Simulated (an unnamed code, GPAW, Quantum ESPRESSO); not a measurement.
# The (111) face of rock-salt SnSe (slab Sn5Se6): surface electronic structure, part 5 of 9

Aim: the bands that angle-resolved photoemission would see on the (111) face of rock-salt SnSe (slab Sn5Se6), and the vacuum level.

unnamed code, Quantum ESPRESSO 7.5 and GPAW 26.7.0; DFT, LDA, plane-wave PAW, default files, scalar-relativistic (the session's first sound run).

So far, work function, upper face (eV): step 3 (relaxing the atoms, LDA) 5.69; step 4 (bands by layer, LDA) 5.69; step 5 (with spin–orbit coupling, LDA spin-orbit) 5.67; step 6 (core levels by total-energy differences, LDA) 5.69; step 8 (Quantum ESPRESSO: planar potential) 5.69.

## (9) Projected DOS and spectra

Level of this step: DFT, LDA, plane waves, ultrasoft GBRV pseudopotentials, scalar-relativistic (Quantum ESPRESSO).

projwfc.x splits the states by atom and shell, which the spectra need, since each shell has its own cross section.

Input file projwfc.in:

```
&projwfc
  prefix = 'pes'
  outdir = './tmp'
  filpdos = 'pes'
  ngauss = 0
  degauss = 0.01102
  DeltaE = 0.05
  Emin = -27.61
  Emax = 14.39
/
```

Started as:

```sh
$ OMP_NUM_THREADS=1 mpirun -n 4 projwfc.x -in projwfc.in > projwfc.out
```

The log of the run:

```text
[banner, memory and clock lines left out]
Program PROJWFC v.7.5 starts

          URL

     ./tmp/pes.save/

     IMPORTANT: XC functional enforced from input :
     Exchange-correlation= PZ
                           (   1   1   0   0   0   0   0)
     Any further DFT definition will be discarded
     Please, verify this is what you really want

     negative rho (up, down):  4.080E-04 0.000E+00

     Gaussian broadening (read from input): ngauss,degauss=   0    0.011020

     Calling projwave ....
     one sub-group per band group will be used

     linear algebra parallelized on   4 procs

  Problem Sizes
  natomwfc =           69
  nx       =           35
  nbnd     =           70
  nkstot   =           19
  npwx     =         3455
  nkb      =          198

     Atomic states used for projection
     (read from pseudopotential files):

     state #   1: atom   1 (Se ), wfc  1 (l=0 m= 1)
     state #   2: atom   1 (Se ), wfc  2 (l=1 m= 1)
     state #   3: atom   1 (Se ), wfc  2 (l=1 m= 2)
     state #   4: atom   1 (Se ), wfc  2 (l=1 m= 3)
     state #   5: atom   2 (Sn ), wfc  1 (l=2 m= 1)
     state #   6: atom   2 (Sn ), wfc  1 (l=2 m= 2)
     state #   7: atom   2 (Sn ), wfc  1 (l=2 m= 3)
     state #   8: atom   2 (Sn ), wfc  1 (l=2 m= 4)
     state #   9: atom   2 (Sn ), wfc  1 (l=2 m= 5)
     state #  10: atom   2 (Sn ), wfc  2 (l=0 m= 1)
     state #  11: atom   2 (Sn ), wfc  3 (l=1 m= 1)
     state #  12: atom   2 (Sn ), wfc  3 (l=1 m= 2)
     state #  13: atom   2 (Sn ), wfc  3 (l=1 m= 3)
     state #  14: atom   3 (Se ), wfc  1 (l=0 m= 1)
     state #  15: atom   3 (Se ), wfc  2 (l=1 m= 1)
     state #  16: atom   3 (Se ), wfc  2 (l=1 m= 2)
     state #  17: atom   3 (Se ), wfc  2 (l=1 m= 3)
     state #  18: atom   4 (Sn ), wfc  1 (l=2 m= 1)
     state #  19: atom   4 (Sn ), wfc  1 (l=2 m= 2)
     state #  20: atom   4 (Sn ), wfc  1 (l=2 m= 3)
     state #  21: atom   4 (Sn ), wfc  1 (l=2 m= 4)
     state #  22: atom   4 (Sn ), wfc  1 (l=2 m= 5)
     state #  23: atom   4 (Sn ), wfc  2 (l=0 m= 1)
     state #  24: atom   4 (Sn ), wfc  3 (l=1 m= 1)
[...]
state #  27: atom   5 (Se ), wfc  1 (l=0 m= 1)
     state #  28: atom   5 (Se ), wfc  2 (l=1 m= 1)
     state #  29: atom   5 (Se ), wfc  2 (l=1 m= 2)
     state #  30: atom   5 (Se ), wfc  2 (l=1 m= 3)
[...]
state #  40: atom   7 (Se ), wfc  1 (l=0 m= 1)
     state #  41: atom   7 (Se ), wfc  2 (l=1 m= 1)
     state #  42: atom   7 (Se ), wfc  2 (l=1 m= 2)
     state #  43: atom   7 (Se ), wfc  2 (l=1 m= 3)
[...]
state #  53: atom   9 (Se ), wfc  1 (l=0 m= 1)
     state #  54: atom   9 (Se ), wfc  2 (l=1 m= 1)
     state #  55: atom   9 (Se ), wfc  2 (l=1 m= 2)
     state #  56: atom   9 (Se ), wfc  2 (l=1 m= 3)
[...]
state #  58: atom  10 (Sn ), wfc  1 (l=2 m= 2)
     state #  59: atom  10 (Sn ), wfc  1 (l=2 m= 3)
     state #  60: atom  10 (Sn ), wfc  1 (l=2 m= 4)
     state #  61: atom  10 (Sn ), wfc  1 (l=2 m= 5)
     state #  62: atom  10 (Sn ), wfc  2 (l=0 m= 1)
     state #  63: atom  10 (Sn ), wfc  3 (l=1 m= 1)
     state #  64: atom  10 (Sn ), wfc  3 (l=1 m= 2)
     state #  65: atom  10 (Sn ), wfc  3 (l=1 m= 3)
     state #  66: atom  11 (Se ), wfc  1 (l=0 m= 1)
     state #  67: atom  11 (Se ), wfc  2 (l=1 m= 1)
     state #  68: atom  11 (Se ), wfc  2 (l=1 m= 2)
     state #  69: atom  11 (Se ), wfc  2 (l=1 m= 3)

 k =   0.0000000000  0.0000000000  0.0000000000
==== e(   1) =   -18.98541 eV ====
     psi = 0.418*[#  34]+0.418*[#  35]+0.079*[#  32]+0.079*[#  33]
    |psi|^2 = 1.000
==== e(   2) =   -18.98541 eV ====
     psi = 0.418*[#  34]+0.418*[#  35]+0.079*[#  32]+0.079*[#  33]
    |psi|^2 = 1.000
==== e(   3) =   -18.97398 eV ====
     psi = 0.999*[#  31]
    |psi|^2 = 1.000
==== e(   4) =   -18.97193 eV ====
     psi = 0.417*[#  32]+0.417*[#  33]+0.079*[#  34]+0.079*[#  35]+0.002*[#  19]
          +0.002*[#  20]+0.002*[#  45]+0.002*[#  46]
    |psi|^2 = 1.000
==== e(   5) =   -18.97193 eV ====
     psi = 0.417*[#  32]+0.417*[#  33]+0.079*[#  34]+0.079*[#  35]+0.002*[#  19]
          +0.002*[#  20]+0.002*[#  45]+0.002*[#  46]
    |psi|^2 = 1.000
==== e(   6) =   -18.93769 eV ====
     psi = 0.135*[#  21]+0.135*[#  22]+0.135*[#  47]+0.135*[#  48]+0.114*[#  19]
          +0.114*[#  20]+0.114*[#  45]+0.114*[#  46]
    |psi|^2 = 1.000
==== e(   7) =   -18.93769 eV ====
     psi = 0.135*[#  21]+0.135*[#  22]+0.135*[#  47]+0.135*[#  48]+0.114*[#  19]
          +0.114*[#  20]+0.114*[#  45]+0.114*[#  46]
    |psi|^2 = 1.000
==== e(   8) =   -18.93752 eV ====
     psi = 0.136*[#  21]+0.136*[#  22]+0.136*[#  47]+0.136*[#  48]+0.113*[#  19]
          +0.113*[#  20]+0.113*[#  45]+0.113*[#  46]+0.002*[#  34]+0.002*[#  35]

    |psi|^2 = 1.000
==== e(   9) =   -18.93752 eV ====
     psi = 0.136*[#  21]+0.136*[#  22]+0.136*[#  47]+0.136*[#  48]+0.113*[#  19]
          +0.113*[#  20]+0.113*[#  45]+0.113*[#  46]+0.002*[#  34]+0.002*[#  35]

    |psi|^2 = 1.000
==== e(  10) =   -18.92623 eV ====
     psi = 0.499*[#  18]+0.499*[#  44]
    |psi|^2 = 1.000
==== e(  11) =   -18.92620 eV ====
     psi = 0.499*[#  18]+0.499*[#  44]
    |psi|^2 = 1.000
==== e(  12) =   -18.91795 eV ====
     psi = 0.135*[#  19]+0.135*[#  20]+0.135*[#  45]+0.135*[#  46]+0.115*[#  21]
          +0.115*[#  22]+0.115*[#  47]+0.115*[#  48]
    |psi|^2 = 1.000
==== e(  13) =   -18.91795 eV ====
     psi = 0.135*[#  19]+0.135*[#  20]+0.135*[#  45]+0.135*[#  46]+0.115*[#  21]
          +0.115*[#  22]+0.115*[#  47]+0.115*[#  48]
    |psi|^2 = 1.000
==== e(  14) =   -18.91755 eV ====
     psi = 0.135*[#  19]+0.135*[#  20]+0.135*[#  45]+0.135*[#  46]+0.113*[#  21]
          +0.113*[#  22]+0.113*[#  47]+0.113*[#  48]+0.003*[#  32]+0.003*[#  33]

    |psi|^2 = 1.000
==== e(  15) =   -18.91755 eV ====
     psi = 0.135*[#  19]+0.135*[#  20]+0.135*[#  45]+0.135*[#  46]+0.113*[#  21]
          +0.113*[#  22]+0.113*[#  47]+0.113*[#  48]+0.003*[#  32]+0.003*[#  33]

    |psi|^2 = 1.000
==== e(  16) =   -18.79887 eV ====
     psi = 0.130*[#   6]+0.130*[#   7]+0.130*[#  58]+0.130*[#  59]+0.119*[#   8]
          +0.119*[#   9]+0.119*[#  60]+0.119*[#  61]
    |psi|^2 = 1.000
[...]
psi = 0.130*[#   6]+0.130*[#   7]+0.130*[#  58]+0.130*[#  59]+0.119*[#   8]
          +0.119*[#   9]+0.119*[#  60]+0.119*[#  61]
[...]
psi = 0.130*[#   6]+0.130*[#   7]+0.130*[#  58]+0.130*[#  59]+0.119*[#   8]
          +0.119*[#   9]+0.119*[#  60]+0.119*[#  61]
[...]
psi = 0.130*[#   6]+0.130*[#   7]+0.130*[#  58]+0.130*[#  59]+0.119*[#   8]
          +0.119*[#   9]+0.119*[#  60]+0.119*[#  61]
[...]
+0.023*[#  50]+0.012*[#  10]+0.012*[#  62]
[...]
+0.050*[#  15]+0.050*[#  54]+0.020*[#  10]+0.020*[#  62]+0.013*[#  14]
[...]
+0.002*[#  50]
[...]
+0.007*[#  63]+0.006*[#  14]+0.006*[#  53]+0.003*[#  37]
[...]
+0.007*[#  11]+0.007*[#  63]+0.004*[#  14]+0.004*[#  53]
[...]
+0.004*[#  63]+0.002*[#  15]+0.002*[#  37]+0.002*[#  54]
[...]
+0.001*[#  11]+0.001*[#  63]
[...]
+0.001*[#  68]+0.001*[#  69]
[...]
+0.001*[#  68]+0.001*[#  69]
[...]
+0.002*[#  68]+0.002*[#  69]
[...]
+0.002*[#  68]+0.002*[#  69]
[...]
+0.007*[#  43]
[...]
+0.007*[#  43]
[...]
+0.001*[#  66]
[...]
+0.001*[#   1]+0.001*[#  66]
[...]
+0.005*[#  27]+0.005*[#  40]+0.001*[#  24]+0.001*[#  50]
[...]
+0.003*[#  49]
[...]
+0.002*[#  53]
[...]
+0.004*[#  40]
[...]
+0.004*[#  66]+0.001*[#  10]+0.001*[#  62]
[...]
+0.001*[#  62]
[...]
+0.005*[#  14]+0.005*[#  53]+0.004*[#   2]+0.004*[#  67]
[...]
+0.002*[#  55]+0.002*[#  56]
[...]
+0.002*[#  55]+0.002*[#  56]
[...]
+0.005*[#  27]+0.005*[#  40]+0.005*[#   2]+0.005*[#  67]
[...]
+0.002*[#  23]+0.002*[#  49]+0.002*[#  14]+0.002*[#  53]
[...]
+0.008*[#  68]+0.008*[#  69]
[...]
+0.008*[#  68]+0.008*[#  69]
[...]
k =   0.0000000000  0.0962250449  0.0000000000
[...]
psi = 0.404*[#  34]+0.404*[#  35]+0.093*[#  32]+0.093*[#  33]
[...]
psi = 0.405*[#  34]+0.405*[#  35]+0.093*[#  32]+0.093*[#  33]
[...]
+0.002*[#  19]+0.002*[#  20]+0.002*[#  45]+0.002*[#  46]
[...]
+0.002*[#  18]+0.002*[#  44]
[...]
psi = 0.497*[#  18]+0.497*[#  44]
[...]
psi = 0.496*[#  18]+0.496*[#  44]
[...]
+0.001*[#  64]+0.001*[#  65]
[...]
+0.002*[#   2]+0.002*[#  67]+0.002*[#  38]+0.002*[#  39]
[...]
+0.005*[#  14]+0.005*[#  53]+0.002*[#   2]+0.002*[#  67]
[...]
+0.003*[#  15]+0.003*[#  54]+0.002*[#  28]+0.002*[#  41]
[...]
+0.002*[#  50]
[...]
+0.007*[#  53]+0.006*[#  11]+0.006*[#  63]+0.002*[#  37]
[...]
+0.002*[#  68]+0.002*[#  69]
[...]
+0.002*[#  68]+0.002*[#  69]+0.001*[#  11]+0.001*[#  63]
[...]
+0.001*[#  49]+0.001*[#  66]
[...]
+0.001*[#  66]
[...]
+0.001*[#  67]
[...]
+0.002*[#  65]
[...]
+0.002*[#  49]
[...]
+0.001*[#  43]
[...]
+0.003*[#  66]
[...]
k =   0.0000000000  0.1924500897  0.0000000000
[...]
psi = 0.354*[#  34]+0.354*[#  35]+0.143*[#  32]+0.143*[#  33]
[...]
+0.001*[#  44]
[...]
k =   0.0000000000  0.2886751346  0.0000000000
[...]
psi = 0.250*[#  32]+0.250*[#  33]+0.246*[#  34]+0.246*[#  35]
[...]
+0.001*[#  15]+0.001*[#  54]+0.001*[#  67]
[...]
psi = 0.092*[#  1
[... cut ...]
[...]
+0.001*[#  50]
[...]
+0.002*[#  67]+0.001*[#   1]+0.001*[#  66]
[...]
k =   0.2500000000 -0.7216878365  0.0000000000
[...]
+0.002*[#  47]+0.002*[#  48]+0.001*[#  27]+0.001*[#  40]
[...]
+0.001*[#  22]+0.001*[#  47]+0.001*[#  48]
[...]
+0.005*[#  19]+0.005*[#  20]+0.005*[#  45]+0.005*[#  46]
[...]
+0.008*[#  19]+0.008*[#  20]+0.008*[#  45]+0.008*[#  46]
[...]
+0.002*[#  34]+0.002*[#  35]+0.001*[#  14]+0.001*[#  53]
[...]
+0.002*[#  18]+0.002*[#  44]
[...]
+0.006*[#  18]+0.006*[#  44]
[...]
+0.003*[#  32]+0.003*[#  33]
[...]
+0.001*[#  44]
[...]
+0.002*[#  31]+0.001*[#  32]+0.001*[#  33]
[...]
+0.002*[#   1]+0.002*[#  66]
[...]
+0.002*[#   1]+0.002*[#  66]
[...]
+0.001*[#  39]+0.001*[#  11]+0.001*[#  63]
[...]
+0.003*[#  62]
[...]
+0.002*[#  62]
[...]
+0.001*[#  26]+0.001*[#  51]+0.001*[#  52]
[...]
+0.001*[#  26]+0.001*[#  51]+0.001*[#  52]
[...]
+0.001*[#  67]
[...]
+0.001*[#   2]+0.001*[#  67]
[...]
+0.002*[#  67]+0.001*[#  14]+0.001*[#  53]
[...]
+0.001*[#  37]
[...]
+0.002*[#  64]+0.002*[#  65]+0.001*[#  27]+0.001*[#  40]
[...]
==== e(  37) =    -2.27130 eV ====
     psi = 0.095*[#  28]+0.095*[#  41]+0.055*[#  38]+0.055*[#  39]+0.047*[#  15]
[...]
+0.002*[#  53]+0.002*[#  66]+0.001*[#   2]+0.001*[#  67]
    |psi|^2 = 0.998
==== e(  38) =    -2.25661 eV ====
     psi = 0.081*[#  29]+0.081*[#  30]+0.081*[#  37]+0.081*[#  42]+0.081*[#  43]
[...]
+0.001*[#   1]+0.001*[#  66]
    |psi|^2 = 0.998
==== e(  39) =    -1.94792 eV ====
     psi = 0.066*[#  15]+0.066*[#  54]+0.060*[#  16]+0.060*[#  17]+0.060*[#  55]
[...]
+0.003*[#  67]
    |psi|^2 = 0.996
==== e(  40) =    -1.68601 eV ====
     psi = 0.075*[#  15]+0.075*[#  54]+0.057*[#  24]+0.057*[#  50]+0.047*[#  16]
[...]
+0.002*[#  28]+0.002*[#  41]+0.002*[#  38]+0.002*[#  39]
    |psi|^2 = 0.996
==== e(  41) =    -1.44608 eV ====
     psi = 0.065*[#  28]+0.065*[#  41]+0.047*[#  29]+0.047*[#  30]+0.047*[#  42]
[...]
|psi|^2 = 0.996
==== e(  42) =    -1.23903 eV ====
     psi = 0.088*[#  28]+0.088*[#  41]+0.087*[#   3]+0.087*[#   4]+0.087*[#  68]
[...]
+0.002*[#  52]
    |psi|^2 = 0.995
==== e(  43) =    -1.08672 eV ====
     psi = 0.094*[#  16]+0.094*[#  17]+0.094*[#  55]+0.094*[#  56]+0.045*[#  29]
[...]
+0.009*[#  40]+0.008*[#   2]+0.008*[#  67]+0.006*[#  12]+0.006*[#  13]
          +0.006*[#  64]+0.006*[#  65]+0.003*[#   1]+0.003*[#  66]+0.002*[#  10]
          +0.002*[#  62]+0.001*[#  36]
    |psi|^2 = 0.994
==== e(  44) =    -0.93742 eV ====
     psi = 0.103*[#  37]+0.082*[#  29]+0.082*[#  30]+0.082*[#  42]+0.082*[#  43]
          +0.049*[#   3]+0.049*[#   4]+0.049*[#  68]+0.049*[#  69]+0.028*[#  12]
          +0.028*[#  13]+0.028*[#  64]+0.028*[#  65]+0.025*[#  11]+0.025*[#  63]
          +0.020*[#   2]+0.020*[#  67]+0.016*[#  15]+0.016*[#  54]+0.014*[#  16]
          +0.014*[#  17]+0.014*[#  55]+0.014*[#  56]+0.009*[#  14]+0.009*[#  53]
          +0.006*[#  25]+0.006*[#  26]+0.006*[#  51]+0.006*[#  52]+0.005*[#  24]
          +0.005*[#  50]+0.005*[#  23]+0.005*[#  49]+0.002*[#   1]+0.002*[#  66]
          +0.002*[#  27]+0.002*[#  40]+0.001*[#  38]+0.001*[#  39]
    |psi|^2 = 0.995
==== e(  45) =    -0.51300
```

Numbers from this step:

* DOS at the Fermi level: 6.843 states/eV/cell

The DOS has structure finer than the step of the table below, so its rows give means over 1 eV, whole bins alone (the curve runs from -21.8 to 4.49 eV). Peaks (eV: height): total -21.3: 138; Se 4p -3.4: 5.75, -2.8: 7.44, -1.8: 9.21, 0.0: 4; Sn 5p -3.4: 2.68, -2.8: 2.74, 2.4: 4.94, 3.9: 5.88; Sn 5s -7.3: 5.04, -0.1: 1.74; Se 4s -12.7: 11.2.

Table of DOS by E, zero at the Fermi level; means over each step; values in states/eV/cell:

| E (eV) | total | Se 4p | Sn 5p | Sn 5s | Se 4s | Sn 4d |
| --- | --- | --- | --- | --- | --- | --- |
| -21 | 47.4 | 0.0416 | 0.00345 | 3.3e-4 | 0.0289 | 47.4 |
| -20 | 0 | 0 | 0 | 0 | 0 | 0 |
| -19 | 0 | 0 | 0 | 0 | 0 | 0 |
| -18 | 0 | 0 | 0 | 0 | 0 | 0 |
| -17 | 0 | 0 | 0 | 0 | 0 | 0 |
| -16 | 0 | 0 | 0 | 0 | 0 | 0 |
| -15 | 0 | 0 | 0 | 0 | 0 | 0 |
| -14 | 0.934 | 0.0152 | 0.0635 | 0.150 | 0.704 | 3.1e-4 |
| -13 | 8.33 | 0.0689 | 0.853 | 0.364 | 7.02 | 0.0199 |
| -12 | 2.73 | 0.0131 | 0.222 | 0.0610 | 2.42 | 0.0116 |
| -11 | 0 | 0 | 0 | 0 | 0 | 0 |
| -10 | 0 | 0 | 0 | 0 | 0 | 0 |
| -9 | 0 | 0 | 0 | 0 | 0 | 0 |
| -8 | 2.08 | 0.749 | 0.0269 | 1.25 | 0.0497 | 0.00107 |
| -7 | 6.55 | 1.94 | 0.115 | 4.11 | 0.366 | 0.00284 |
| -6 | 1.24 | 0.320 | 0.0191 | 0.709 | 0.188 | 4.6e-4 |
| -5 | 2.23 | 1.24 | 0.803 | 0.135 | 0.0450 | 9.9e-4 |
| -4 | 5.66 | 3.54 | 1.90 | 0.134 | 0.0566 | 0.00447 |
| -3 | 8.63 | 5.93 | 2.33 | 0.213 | 0.109 | 0.00916 |
| -2 | 9.84 | 7.67 | 1.64 | 0.322 | 0.110 | 0.0149 |
| -1 | 4.81 | 3.31 | 0.658 | 0.709 | 0.0455 | 0.00537 |
| 0 | 4.86 | 2.76 | 0.728 | 1.19 | 0.0588 | 0.00339 |
| 1 | 1.82 | 0.337 | 1.16 | 0.0996 | 0.142 | 5.9e-4 |
| 2 | 5.84 | 1.01 | 4.13 | 0.136 | 0.296 | 0.00170 |
| 3 | 6.40 | 1.42 | 4.14 | 0.149 | 0.155 | 0.00170 |

Simulated valence spectra by photon energy, shown to 13 eV, since a deeper line would dwarf them at some energies; the 100 % can be that line's tail at the edge; this run's widths, added to any smearing of the DOS itself: Gaussian 0.45 eV, Lorentzian 0.05 eV plus 0.05 an eV of depth. Intensity against binding energy, zero at the Fermi level; values in % of the maximum within 13 eV:

| binding energy (eV) | 21.2 eV | 150 eV | 1486.7 eV | 5414.7 eV | 5950 eV |
| --- | --- | --- | --- | --- | --- |
| -1 | 0.923 | 1.40 | 2.15 | 1.10 | 1.05 |
| 0 | 26.7 | 32.4 | 31.9 | 22.8 | 22.3 |
| 1 | 40.0 | 40.9 | 44.7 | 29.9 | 29.0 |
| 2 | 98.6 | 93.0 | 94.5 | 56.1 | 53.5 |
| 3 | 75.6 | 68.9 | 77.7 | 48.0 | 45.9 |
| 4 | 44.5 | 40.2 | 48.7 | 30.8 | 29.6 |
| 5 | 16.5 | 16.7 | 22.0 | 14.9 | 14.4 |
| 6 | 6.65 | 16.5 | 18.9 | 16.9 | 16.8 |
| 7 | 20.8 | 49.4 | 56.4 | 54.6 | 54.7 |
| 8 | 8.47 | 17.8 | 23.2 | 20.7 | 20.6 |
| 9 | 1.13 | 4.61 | 7.16 | 4.69 | 4.59 |
| 10 | 0.500 | 4.91 | 7.54 | 4.72 | 4.60 |
| 11 | 0.304 | 9.42 | 12.0 | 8.74 | 8.60 |
| 12 | - | 51.3 | 47.2 | 44.4 | 44.2 |

Maxima picked by a test of local sharpness, so broad peaks and shoulders can be missing; peaks within 0.45 eV of a curve's cut are left out. Valence peaks, by row:

| photon energy (eV) | binding energy (eV) | height (% of the maximum within 13 eV) | main shell | its share (%) |
| --- | --- | --- | --- | --- |
| 21.2 | 7.134 | 21.41 | Se 4p | 96.87 |
| 21.2 | 1.884 | 100 | Se 4p | 94.55 |
| 21.2 | 0.3843 | 41.51 | Se 4p | 93.25 |
| 150 | 21.23 | 473.3 | Sn 4d | 99.82 |
| 150 | 12.63 | 100 | Se 4s | 92.78 |
| 150 | 7.034 | 49.68 | Sn 5s | 51.28 |
| 150 | 1.884 | 94.44 | Se 4p | 89.04 |
| 150 | 0.2843 | 46.99 | Se 4p | 72.13 |
| 1487 | 21.28 | 1449 | Sn 4d | 99.94 |
| 1487 | 12.73 | 100 | Se 4s | 85.71 |
| 1487 | 7.084 | 57.27 | Sn 5s | 53.34 |
| 1487 | 1.884 | 95.36 | Se 4p | 83.92 |
| 1487 | 0.3843 | 49.7 | Se 4p | 66.57 |
| 5415 | 21.28 | 421.9 | Sn 4d | 99.83 |
| 5415 | 12.73 | 100 | Se 4s | 91.57 |
| 5415 | 7.084 | 55.34 | Sn 5s | 69.93 |
| 5415 | 1.884 | 56.39 | Se 4p | 75.56 |
| 5415 | 0.3843 | 35.51 | Se 4p | 49.73 |
| 5950 | 21.28 | 377 | Sn 4d | 99.81 |
| 5950 | 12.73 | 100 | Se 4s | 91.85 |
| 5950 | 7.084 | 55.48 | Sn 5s | 71.18 |
| 5950 | 1.884 | 53.76 | Se 4p | 74.64 |
| 5950 | 0.3843 | 34.62 | Se 4p | 48.05 |

Spectra as before, but with a recipe of its own (widths, and in some runs the light), which changes peak heights and what is resolved: Gaussian 0.45 eV, Lorentzian 0.05 eV plus 0.05 times the binding energy, unpolarised light, analyser at 45°, emission 45° from the normal, Fermi edge at 300 K; some photon energies differ too.

[end of part 5 of 9]

[Logs are printed without paths, hosts, clocks, repeated set-up lines and the standing remarks that a program may print on its own settings, such as how far it seeks lower states.]

[Hosts, paths, dates, database ids (printed as entryN), source tags and the programs' standing remarks are cut or masked in the printed files.]

[Maps of the electrostatic potential energy from the unnamed code leave out the sawtooth potential of an applied field or a dipole correction, so their vacuum need not be flat; work functions include it.]
